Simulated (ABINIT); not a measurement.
# BeTe (F-43m): a self-consistent loop beyond G0W0, cycle by cycle, part 2 of 3

How far does self-consistency move the gap of BeTe (F-43m)?

ABINIT 10.8.3; LDA and many-body steps on it, plane waves. Known limits of the many-body steps: not at the basis limit; exchange with frozen shells missing; no spin-orbit coupling; coarse k mesh.

So far. Step 4 (G0W0): The gap on the mesh goes from 1.77 eV to 3.01 eV, a correction of +1.24 eV. Step 5 (QSGW, cycle 1): Against G0W0 in ABINIT (4×4×4 mesh, 27 bands, screening to 87.1 eV, Godby-Needs plasmon pole), the gap moves by +0.312 eV.

The database entry behind the starting cell differs from later determinations by our own check (an axis about 1.5 % short against later determinations), so it need not match the best structure at ambient conditions.

## 6. Screening, 4×4×4 mesh, 27 bands, screening to 87.1 eV

This step: RPA screening on LDA, plane waves, norm-conserving pseudopotentials.

Input file run.abi:

```
acell 3*1.0 Angstrom
rprim 
  0.000000000000 2.770000000000 2.770000000000
  2.770000000000 0.000000000000 2.770000000000
  2.770000000000 2.770000000000 -0.000000000000
ntypat 2
znucl 4 52
natom 2
typat 1 2
xred 
  0.000000000000 0.000000000000 0.000000000000
  0.250000000000 0.250000000000 0.250000000000
pp_dirpath "pseudos"
pseudos "Be.upf, Te.upf"
ecut 38
ngkpt 4 4 4
nshiftk 1
shiftk 0 0 0
kptopt 1
chksymbreak 0
istwfk *1
occopt 1
irdwfk 1
optdriver 3
nband 27
ecuteps 3.2
inclvkb 2
awtr 1
symchi 1
gwcalctyp 28
mbpt_sciss 1.839 eV
nqptdm 1
qptdm 
  0 0 0
indata_prefix "in"
outdata_prefix "out"
tmpdata_prefix "tmp"
```

On the command line:

```bash
OMP_NUM_THREADS=1 mpirun -n 4 abinit run.abi > log
```

The log of the run:

```text
.Version 10.8.3 of ABINIT. v10.8.2 released Aug 2026.

 Symmetries : space group F-4 3 m (#216); Bravais cF (face-center cubic)
[... echo of the input left out ...]
== DATASET  1 ==================================================================
-   mpi_nproc: 4, omp_nthreads: 1 (-1 if OMP is not activated)

--- !DatasetInfo
iteration_state: {dtset: 1, }
dimensions: {natom: 2, nkpt: 8, mband: 27, nsppol: 1, nspinor: 1, nspden: 1, mpw: 3250, }
cutoff_energies: {ecut:  38.0, pawecutdg:  -1.0, }
electrons: {nelect:   2.00000000E+01, charge:   0.00000000E+00, occopt:   1.00000000E+00, tsmear:   1.00000000E-02, }

 SCREENING: Calculation of the susceptibility and dielectric matrices

 Based on a program developped by R.W. Godby, V. Olevano, G. Onida, and L. Reining.
 Incorporated in ABINIT by V. Olevano, G.-M. Rignanese, and M. Torrent.
.Using double precision arithmetic ; gwpc =  8

[... cell and pseudopotentials left out ...]
--------------------------------------------------------------------------------

 ==== K-mesh for the wavefunctions ====
 Number of points in the irreducible wedge :     8
[... list of points left out ...]
 Together with 24 symmetry operations and time-reversal symmetry
 yields    64 points in the full Brillouin Zone.

 ==== Q-mesh for the screening function ====
 Number of points in the irreducible wedge :     8
[... list of points left out ...]
 Together with 24 symmetry operations and time-reversal symmetry
 yields    64 points in the full Brillouin Zone.

 setmesh: FFT mesh size selected  =    27x   27x   27
          total number of points  =        19683

 vcoul_init : cutoff-mode = AUXILIARY_FUNCTION
 q-points for optical limit:   1
     1)      0.000010    0.000020    0.000030

 Dielectric matrix will be calculated only for some
 selected q points provided by the user through the input variables
 nqptdm and qptdm

- screening: taking advantage of time-reversal symmetry
- Maximum band index for partially occupied states nbvw = 10
- Remaining bands to be divided among processors   nbcw = 17
- Number of bands treated by each node ~4

 rdqps: reading QP wavefunctions of the previous step
        looking for file in_QPS
 file not found, 1st iteration initialized with KS eigenelements

 screening : performing a first self-consistency
 update of the energies in W by a scissor operator
 applying a scissor operator of [eV] :   1.839

 Number of electrons calculated from density =   20.0000; Expected =   20.0000
 average of density, n =  0.069721
 r_s =    1.5072
 omega_plasma =   25.4705 [eV]

 calculating chi0 at frequencies [eV] :
  1    0.000000E+00    0.000000E+00
  2    0.000000E+00    2.547051E+01

--------------------------------------------------------------------------------
  q-point number  1        q = ( 0.000000, 0.000000, 0.000000) [r.l.u.]
--------------------------------------------------------------------------------
[... chi0 elements left out ...]
 For q-point:  0.000010 0.000020 0.000030
  dielectric constant =   7.1843
  dielectric constant without local fields =   7.9815

  Average fulfillment of the sum rule on Im[epsilon] for q-point    1 :     31.04  [%]
[... wings left out ...]
== END DATASET(S) ==============================================================
================================================================================

 -outvars: echo values of variables after computation  --------
           etotal      0.0000000000E+00
            nband          27
             nkpt           8
          spgroup         216
 [... the other variables as echoed above ...]

 Calculation completed.
```

Run time: 2.6 s. Hardware: 4 MPI ranks of Arm Neoverse V1, shared host; peak memory 0.12 GiB.

This step gave:

```
ε∞ with local fields, on this mesh, along the program's q direction : 7.184
the same without local fields                                       : 7.981
plasma frequency                                                    : 25.47 eV
plane waves in the screening matrix                                 : 65
```

This screening uses the functional's bands under a rigid shift, the mean opening of the cycle before.

## 7. Screening, 4×4×4 mesh, 27 bands, screening to 87.1 eV

This step: RPA screening on LDA from quasiparticle energies and orbitals, plane waves, norm-conserving pseudopotentials.

Edit run.abi of step 6 so:

```diff
@@ -29,7 +29,13 @@
 symchi 1
+irdqps 1
 gwcalctyp 28
-mbpt_sciss 1.839 eV
-nqptdm 1
+nqptdm 7
 qptdm 
-  0 0 0
+  0.2500000000 0.0000000000 0.0000000000
+  0.5000000000 0.0000000000 0.0000000000
+  0.2500000000 0.2500000000 0.0000000000
+  0.5000000000 0.2500000000 0.0000000000
+  -0.2500000000 0.2500000000 0.0000000000
+  0.5000000000 0.5000000000 0.0000000000
+  -0.2500000000 0.5000000000 0.2500000000
 indata_prefix "in"
```

Input file mrgscr.stdin:

```
2
merged
q0_SCR
out_SCR
1
```

On the command line:

```bash
OMP_NUM_THREADS=1 mpirun -n 4 abinit run.abi > log; mrgscr < mrgscr.stdin
```

The log of the run:

```text
.Version 10.8.3 of ABINIT. v10.8.2 released Aug 2026.

 Symmetries : space group F-4 3 m (#216); Bravais cF (face-center cubic)
[... echo of the input left out ...]
== DATASET  1 ==================================================================
-   mpi_nproc: 4, omp_nthreads: 1 (-1 if OMP is not activated)

--- !DatasetInfo
iteration_state: {dtset: 1, }
dimensions: {natom: 2, nkpt: 8, mband: 27, nsppol: 1, nspinor: 1, nspden: 1, mpw: 3250, }
cutoff_energies: {ecut:  38.0, pawecutdg:  -1.0, }
[...]
q-point number  1        q = ( 0.250000, 0.000000, 0.000000) [r.l.u.]
--------------------------------------------------------------------------------
[... chi0 elements left out ...]
  Average fulfillment of the sum rule on Im[epsilon] for q-point    2 :     56.68  [%]

--------------------------------------------------------------------------------
  q-point number  2        q = ( 0.500000, 0.000000, 0.000000) [r.l.u.]
--------------------------------------------------------------------------------
[... chi0 elements left out ...]
  Average fulfillment of the sum rule on Im[epsilon] for q-point    3 :     46.99  [%]

 [... 5 further q-points ...]
```

Wall time 4.5 s (4 MPI ranks); peak memory 0.43 GiB.

Numbers from this step:

```yaml
plasma_frequency: 25.47 eV
plane_waves_in_the_screening_matrix: 65
```

This screening reads the quasiparticle levels of the cycle before.

## 8. QSGW, cycle 2

The corrected levels of the last cycle go back in.

This step: QSGW on LDA, plane waves, norm-conserving pseudopotentials.

Edit run.abi of step 7 so:

```diff
@@ -23,12 +23,10 @@
 irdwfk 1
-optdriver 3
+optdriver 4
 nband 27
-ecuteps 3.2
-inclvkb 2
-awtr 1
-symchi 1
-irdqps 1
 gwcalctyp 28
-nqptdm 7
-qptdm 
+ecutsigx 38
+symsigma 0
+nkptgw 8
+kptgw 
+  0.0000000000 0.0000000000 0.0000000000
   0.2500000000 0.0000000000 0.0000000000
@@ -40,2 +38,16 @@
   -0.2500000000 0.5000000000 0.2500000000
+bdgw 
+  1 20
+  1 20
+  1 20
+  1 20
+  1 20
+  1 20
+  1 20
+  1 20
+ecuteps 3.2
+irdscr 1
+ppmodel 1
+irdqps 1
+rhoqpmix 0.3
 indata_prefix "in"
```

On the command line:

```bash
OMP_NUM_THREADS=1 mpirun -n 4 abinit run.abi > log
```

The log of the run:

```text
.Version 10.8.3 of ABINIT. v10.8.2 released Aug 2026.

 Symmetries : space group F-4 3 m (#216); Bravais cF (face-center cubic)
[... echo of the input left out ...]
== DATASET  1 ==================================================================
-   mpi_nproc: 4, omp_nthreads: 1 (-1 if OMP is not activated)

--- !DatasetInfo
iteration_state: {dtset: 1, }
dimensions: {natom: 2, nkpt: 8, mband: 27, nsppol: 1, nspinor: 1, nspden: 1, mpw: 3250, }
cutoff_energies: {ecut:  38.0, pawecutdg:  -1.0, }
[...]
.  kptgw no:  3; Maximum DeltaE = (  -0.946   0.730) for band index:  3
[...]
.  kptgw no:  7; Maximum DeltaE = (  -1.259   0.425) for band index:  2
.  kptgw no:  8; Maximum DeltaE = (  -1.078   0.504) for band index:  3

== END DATASET(S) ==============================================================
================================================================================

 -outvars: echo values of variables after computation  --------
           etotal      0.0000000000E+00
            nband          27
             nkpt           8
          spgroup         216
 [... the other variables as echoed above ...]

 Calculation completed.
```

Elapsed: 62 s, on 4 MPI ranks; peak memory 1.4 GiB.

This step gave:

```yaml
quasiparticle_gap_on_the_mesh: 3.692 eV
gap_of_the_density_functional_on_the_mesh: 1.775 eV
k_of_the_valence_top: 0, 0, 0
k_of_the_conduction_bottom: 0.5, 0.5, 0
least_direct_quasiparticle_gap_on_the_computed_points: 6.025 eV
```

Against the cycle before, the gap moves by +0.369 eV.

## 9. Screening, 4×4×4 mesh, 27 bands, screening to 87.1 eV

This step: RPA screening on LDA, plane waves, norm-conserving pseudopotentials.

Input file run.abi:

```
acell 3*1.0 Angstrom
rprim 
  0.000000000000 2.770000000000 2.770000000000
  2.770000000000 0.000000000000 2.770000000000
  2.770000000000 2.770000000000 -0.000000000000
ntypat 2
znucl 4 52
natom 2
typat 1 2
xred 
  0.000000000000 0.000000000000 0.000000000000
  0.250000000000 0.250000000000 0.250000000000
pp_dirpath "pseudos"
pseudos "Be.upf, Te.upf"
ecut 38
ngkpt 4 4 4
nshiftk 1
shiftk 0 0 0
kptopt 1
chksymbreak 0
istwfk *1
occopt 1
irdwfk 1
optdriver 3
nband 27
ecuteps 3.2
inclvkb 2
awtr 1
symchi 1
gwcalctyp 28
mbpt_sciss 2.210 eV
nqptdm 1
qptdm 
  0 0 0
indata_prefix "in"
outdata_prefix "out"
tmpdata_prefix "tmp"
```

The log of the run:

```text
.Version 10.8.3 of ABINIT. v10.8.2 released Aug 2026.

 Symmetries : space group F-4 3 m (#216); Bravais cF (face-center cubic)
[... echo of the input left out ...]
== DATASET  1 ==================================================================
-   mpi_nproc: 4, omp_nthreads: 1 (-1 if OMP is not activated)

--- !DatasetInfo
iteration_state: {dtset: 1, }
dimensions: {natom: 2, nkpt: 8, mband: 27, nsppol: 1, nspinor: 1, nspden: 1, mpw: 3250, }
cutoff_energies: {ecut:  38.0, pawecutdg:  -1.0, }
[...]
[... chi0 elements left out ...]
 For q-point:  0.000010 0.000020 0.000030
  dielectric constant =   6.8893
  dielectric constant without local fields =   7.6253

  Average fulfillment of the sum rule on Im[epsilon] for q-point    1 :     31.50  [%]
[... wings left out ...]
== END DATASET(S) ==============================================================
================================================================================

 -outvars: echo values of variables after computation  --------
           etotal      0.0000000000E+00
            nband          27
             nkpt           8
          spgroup         216
 [... the other variables as echoed above ...]

 Calculation completed.
```

Wall time 2.6 s (4 MPI ranks); peak memory 0.12 GiB; 10 s of CPU time.

Numbers from this step:

* ε∞ with local fields, on this mesh, along the program's q direction: 6.889
* the same without local fields: 7.625
* plasma frequency: 25.47 eV
* plane waves in the screening matrix: 65

This screening uses the functional's bands under a rigid shift, the mean opening of the cycle before.

## 10. Screening, 4×4×4 mesh, 27 bands, screening to 87.1 eV

This step: RPA screening on LDA from quasiparticle energies and orbitals, plane waves, norm-conserving pseudopotentials.

Edit run.abi of step 9 so:

```diff
@@ -29,7 +29,13 @@
 symchi 1
+irdqps 1
 gwcalctyp 28
-mbpt_sciss 2.210 eV
-nqptdm 1
+nqptdm 7
 qptdm 
-  0 0 0
+  0.2500000000 0.0000000000 0.0000000000
+  0.5000000000 0.0000000000 0.0000000000
+  0.2500000000 0.2500000000 0.0000000000
+  0.5000000000 0.2500000000 0.0000000000
+  -0.2500000000 0.2500000000 0.0000000000
+  0.5000000000 0.5000000000 0.0000000000
+  -0.2500000000 0.5000000000 0.2500000000
 indata_prefix "in"
```

mrgscr.stdin is that of step 7.

On the command line:

```bash
OMP_NUM_THREADS=1 mpirun -n 4 abinit run.abi > log; mrgscr < mrgscr.stdin
```

The log of the run:

```text
.Version 10.8.3 of ABINIT. v10.8.2 released Aug 2026.

 Symmetries : space group F-4 3 m (#216); Bravais cF (face-center cubic)
[... echo of the input left out ...]
== DATASET  1 ==================================================================
-   mpi_nproc: 4, omp_nthreads: 1 (-1 if OMP is not activated)

--- !DatasetInfo
iteration_state: {dtset: 1, }
dimensions: {natom: 2, nkpt: 8, mband: 27, nsppol: 1, nspinor: 1, nspden: 1, mpw: 3250, }
cutoff_energies: {ecut:  38.0, pawecutdg:  -1.0, }
[...]
q-point number  1        q = ( 0.250000, 0.000000, 0.000000) [r.l.u.]
--------------------------------------------------------------------------------
[... chi0 elements left out ...]
  Average fulfillment of the sum rule on Im[epsilon] for q-point    2 :     58.66  [%]

--------------------------------------------------------------------------------
  q-point number  2        q = ( 0.500000, 0.000000, 0.000000) [r.l.u.]
--------------------------------------------------------------------------------
[... chi0 elements left out ...]
  Average fulfillment of the sum rule on Im[epsilon] for q-point    3 :     48.39  [%]

 [... 5 further q-points ...]
```

Wall time 4.6 s (4 MPI ranks); peak memory 0.43 GiB; 18 s of CPU time.

Numbers from this step:

| Quantity | Value |
| --- | --- |
| plasma frequency | 25.47 eV |
| plane waves in the screening matrix | 65 |

This screening reads the quasiparticle levels of the cycle before.

## 11. QSGW, cycle 3

This step: QSGW on LDA, plane waves, norm-conserving pseudopotentials.

Edit run.abi of step 10 so:

```diff
@@ -23,12 +23,10 @@
 irdwfk 1
-optdriver 3
+optdriver 4
 nband 27
-ecuteps 3.2
-inclvkb 2
-awtr 1
-symchi 1
-irdqps 1
 gwcalctyp 28
-nqptdm 7
-qptdm 
+ecutsigx 38
+symsigma 0
+nkptgw 8
+kptgw 
+  0.0000000000 0.0000000000 0.0000000000
   0.2500000000 0.0000000000 0.0000000000
@@ -40,2 +38,16 @@
   -0.2500000000 0.5000000000 0.2500000000
+bdgw 
+  1 20
+  1 20
+  1 20
+  1 20
+  1 20
+  1 20
+  1 20
+  1 20
+ecuteps 3.2
+irdscr 1
+ppmodel 1
+irdqps 1
+rhoqpmix 0.3
 indata_prefix "in"
```

On the command line:

```bash
OMP_NUM_THREADS=1 mpirun -n 4 abinit run.abi > log
```

The log of the run:

```text
.Version 10.8.3 of ABINIT. v10.8.2 released Aug 2026.

 Symmetries : space group F-4 3 m (#216); Bravais cF (face-center cubic)
[... echo of the input left out ...]
== DATASET  1 ==================================================================
-   mpi_nproc: 4, omp_nthreads: 1 (-1 if OMP is not activated)

--- !DatasetInfo
iteration_state: {dtset: 1, }
dimensions: {natom: 2, nkpt: 8, mband: 27, nsppol: 1, nspinor: 1, nspden: 1, mpw: 3250, }
cutoff_energies: {ecut:  38.0, pawecutdg:  -1.0, }
[...]
.  kptgw no:  3; Maximum DeltaE = (  -0.661   0.532) for band index:  6
[...]
.  kptgw no:  7; Maximum DeltaE = (  -0.755   0.708) for band index:  3
.  kptgw no:  8; Maximum DeltaE = (  -0.608   0.604) for band index:  6

== END DATASET(S) ==============================================================
================================================================================

 -outvars: echo values of variables after computation  --------
           etotal      0.0000000000E+00
            nband          27
             nkpt           8
          spgroup         216
 [... the other variables as echoed above ...]

 Calculation completed.
```

Run time: 62 s. Hardware: 4 MPI ranks; peak memory 1.4 GiB.

This step gave:

| Item | Value |
| --- | --- |
| quasiparticle gap on the mesh | 3.81 eV |
| gap of the density functional on the mesh | 1.775 eV |
| k of the valence top | 0, 0, 0 |
| k of the conduction bottom | 0.5, 0.5, 0 |
| least direct quasiparticle gap on the computed points | 6.116 eV |

Against the cycle before, the gap moves by +0.118 eV.

## 12. Screening, 4×4×4 mesh, 27 bands, screening to 87.1 eV

This step: RPA screening on LDA, plane waves, norm-conserving pseudopotentials.

Input file run.abi:

```
acell 3*1.0 Angstrom
rprim 
  0.000000000000 2.770000000000 2.770000000000
  2.770000000000 0.000000000000 2.770000000000
  2.770000000000 2.770000000000 -0.000000000000
ntypat 2
znucl 4 52
natom 2
typat 1 2
xred 
  0.000000000000 0.000000000000 0.000000000000
  0.250000000000 0.250000000000 0.250000000000
pp_dirpath "pseudos"
pseudos "Be.upf, Te.upf"
ecut 38
ngkpt 4 4 4
nshiftk 1
shiftk 0 0 0
kptopt 1
chksymbreak 0
istwfk *1
occopt 1
irdwfk 1
optdriver 3
nband 27
ecuteps 3.2
inclvkb 2
awtr 1
symchi 1
gwcalctyp 28
mbpt_sciss 2.316 eV
nqptdm 1
qptdm 
  0 0 0
indata_prefix "in"
outdata_prefix "out"
tmpdata_prefix "tmp"
```

The log of the run:

```text
.Version 10.8.3 of ABINIT. v10.8.2 released Aug 2026.

 Symmetries : space group F-4 3 m (#216); Bravais cF (face-center cubic)
[... echo of the input left out ...]
== DATASET  1 ==================================================================
-   mpi_nproc: 4, omp_nthreads: 1 (-1 if OMP is not activated)

--- !DatasetInfo
iteration_state: {dtset: 1, }
dimensions: {natom: 2, nkpt: 8, mband: 27, nsppol: 1, nspinor: 1, nspden: 1, mpw: 3250, }
cutoff_energies: {ecut:  38.0, pawecutdg:  -1.0, }
[...]
[... chi0 elements left out ...]
 For q-point:  0.000010 0.000020 0.000030
  dielectric constant =   6.8103
  dielectric constant without local fields =   7.5303

  Average fulfillment of the sum rule on Im[epsilon] for q-point    1 :     31.63  [%]
[... wings left out ...]
== END DATASET(S) ==============================================================
================================================================================

 -outvars: echo values of variables after computation  --------
           etotal      0.0000000000E+00
            nband          27
             nkpt           8
          spgroup         216
 [... the other variables as echoed above ...]

 Calculation completed.
```

Run time: 2.6 s. Hardware: 4 MPI ranks; peak memory 0.12 GiB.

Numbers from this step:

| Property | Result |
| --- | --- |
| ε∞ with local fields, on this mesh, along the program's q direction | 6.810 |
| the same without local fields | 7.530 |
| plasma frequency | 25.47 eV |
| plane waves in the screening matrix | 65 |

This screening uses the functional's bands under a rigid shift, the mean opening of the cycle before.

## 13. Screening, 4×4×4 mesh, 27 bands, screening to 87.1 eV

This step: RPA screening on LDA from quasiparticle energies and orbitals, plane waves, norm-conserving pseudopotentials.

Edit run.abi of step 12 so:

```diff
@@ -29,7 +29,13 @@
 symchi 1
+irdqps 1
 gwcalctyp 28
-mbpt_sciss 2.316 eV
-nqptdm 1
+nqptdm 7
 qptdm 
-  0 0 0
+  0.2500000000 0.0000000000 0.0000000000
+  0.5000000000 0.0000000000 0.0000000000
+  0.2500000000 0.2500000000 0.0000000000
+  0.5000000000 0.2500000000 0.0000000000
+  -0.2500000000 0.2500000000 0.0000000000
+  0.5000000000 0.5000000000 0.0000000000
+  -0.2500000000 0.5000000000 0.2500000000
 indata_prefix "in"
```

mrgscr.stdin is that of step 10.

On the command line:

```bash
OMP_NUM_THREADS=1 mpirun -n 4 abinit run.abi > log; mrgscr < mrgscr.stdin
```

The log of the run:

```text
.Version 10.8.3 of ABINIT. v10.8.2 released Aug 2026.

 Symmetries : space group F-4 3 m (#216); Bravais cF (face-center cubic)
[... echo of the input left out ...]
== DATASET  1 ==================================================================
-   mpi_nproc: 4, omp_nthreads: 1 (-1 if OMP is not activated)

--- !DatasetInfo
iteration_state: {dtset: 1, }
dimensions: {natom: 2, nkpt: 8, mband: 27, nsppol: 1, nspinor: 1, nspden: 1, mpw: 3250, }
cutoff_energies: {ecut:  38.0, pawecutdg:  -1.0, }
[...]
q-point number  1        q = ( 0.250000, 0.000000, 0.000000) [r.l.u.]
--------------------------------------------------------------------------------
[... chi0 elements left out ...]
  Average fulfillment of the sum rule on Im[epsilon] for q-point    2 :     59.07  [%]

--------------------------------------------------------------------------------
  q-point number  2        q = ( 0.500000, 0.000000, 0.000000) [r.l.u.]
--------------------------------------------------------------------------------
[... chi0 elements left out ...]
  Average fulfillment of the sum rule on Im[epsilon] for q-point    3 :     48.59  [%]

 [... 5 further q-points ...]
```

Elapsed: 4.6 s, on 4 MPI ranks; peak memory 0.43 GiB.

Numbers from this step:

```yaml
plasma_frequency: 25.47 eV
plane_waves_in_the_screening_matrix: 65
```

This screening reads the quasiparticle levels of the cycle before.

[end of part 2 of 3]

[Paths, hosts, dates, memory and timing lines, banners, echoed tables and standing remarks are left out of the program output.]

[Logs are printed without paths, hosts, clocks, repeated set-up lines and the standing remarks that a program may print on its own settings, such as how far it seeks lower states.]

[Runs of the session that timed out or met a known fault of the program may be left out.]

[Hosts, paths, dates, database ids (printed as entryN), source tags and the programs' standing remarks are cut or masked in the printed files.]

[G0W0 gaps are taken among the corrected bands and points alone; a level outside them can change the order at an edge.]

[Where the unnamed code stands beside ABINIT at settings called matched, ABINIT's density can come from a denser mesh and the files from another edition; pairs whose starting gaps differed by over 0.03 eV were left out, so agreement reads better than it is.]
